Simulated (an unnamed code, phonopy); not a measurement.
# Calculated records

### SiC (Moissanite, P6_3mc): phonons against volume

Symmetry: P6_3mc, No. 186, hexagonal system. Conventional cell: a = 3.056 Å, b = 3.056 Å, c = 5.016 Å, α = 90.00°, β = 90.00°, γ = 120.00°. Nearest to Si lie 4 C at 1.87 to 1.89 Å. Nearest to C lie 4 Si at 1.87 to 1.89 Å. Farther neighbours are not listed.

```xyz
4
Lattice="3.0564 0.0000 0.0000 -1.5282 2.6469 0.0000 0.0000 0.0000 5.0160" Properties=species:S:1:pos:R:3 pbc="T T T"
Si    0.0000    1.7646    0.0230
Si    1.5282    0.8823    2.5310
C     0.0000    1.7646    1.9081
C     1.5282    0.8823    4.4161
```

| Property | Result |
| --- | --- |
| method | DFT LDA, scalar-relativistic, plane waves, PAW; PAW set soft_1 |
| program | unnamed code and phonopy 4.10.0 |
| settings of one run | cutoff 420 eV, 12×12×6 k-mesh, fixed occupations, search for lower states off, 3×3×2 q-mesh, PAW set soft 1 |
| cost | 15 runs, 64 s in all on 1 × NVIDIA GB200 with 18 threads of Arm Neoverse V2, shared host (the runs of this entry) |
| notes | The program’s warnings: phonon interpolation lacks quadrupole term. |
| volume expansion coefficient at 300 K | 6.91 1e-6/K |
| isothermal bulk modulus at 300 K | 225.1 GPa |
| C_P at 300 K | 13.58 J/mol-atom/K |
| Grüneisen parameter at 300 K | 0.707 |
| mean mode Grüneisen parameter at 300 K | 0.692 |

Near room temperature SiC (Moissanite) expands by 6.91 × 10⁻⁶/K in volume by LDA, with C_P = 13.6 J/(mol K) per mole of atoms and B_T = 225 GPa. C_P at room temperature is 54 % of the classical 3R an atom, so the stiffest modes are still partly frozen out.

[Logs are printed without paths, hosts, clocks, repeated set-up lines and the standing remarks that a program may print on its own settings, such as how far it seeks lower states.]

[Hosts, paths, dates, database ids (printed as entryN), source tags and the programs' standing remarks are cut or masked in the printed files.]

[A step with changed settings may run another functional than the one named; its input shows which.]
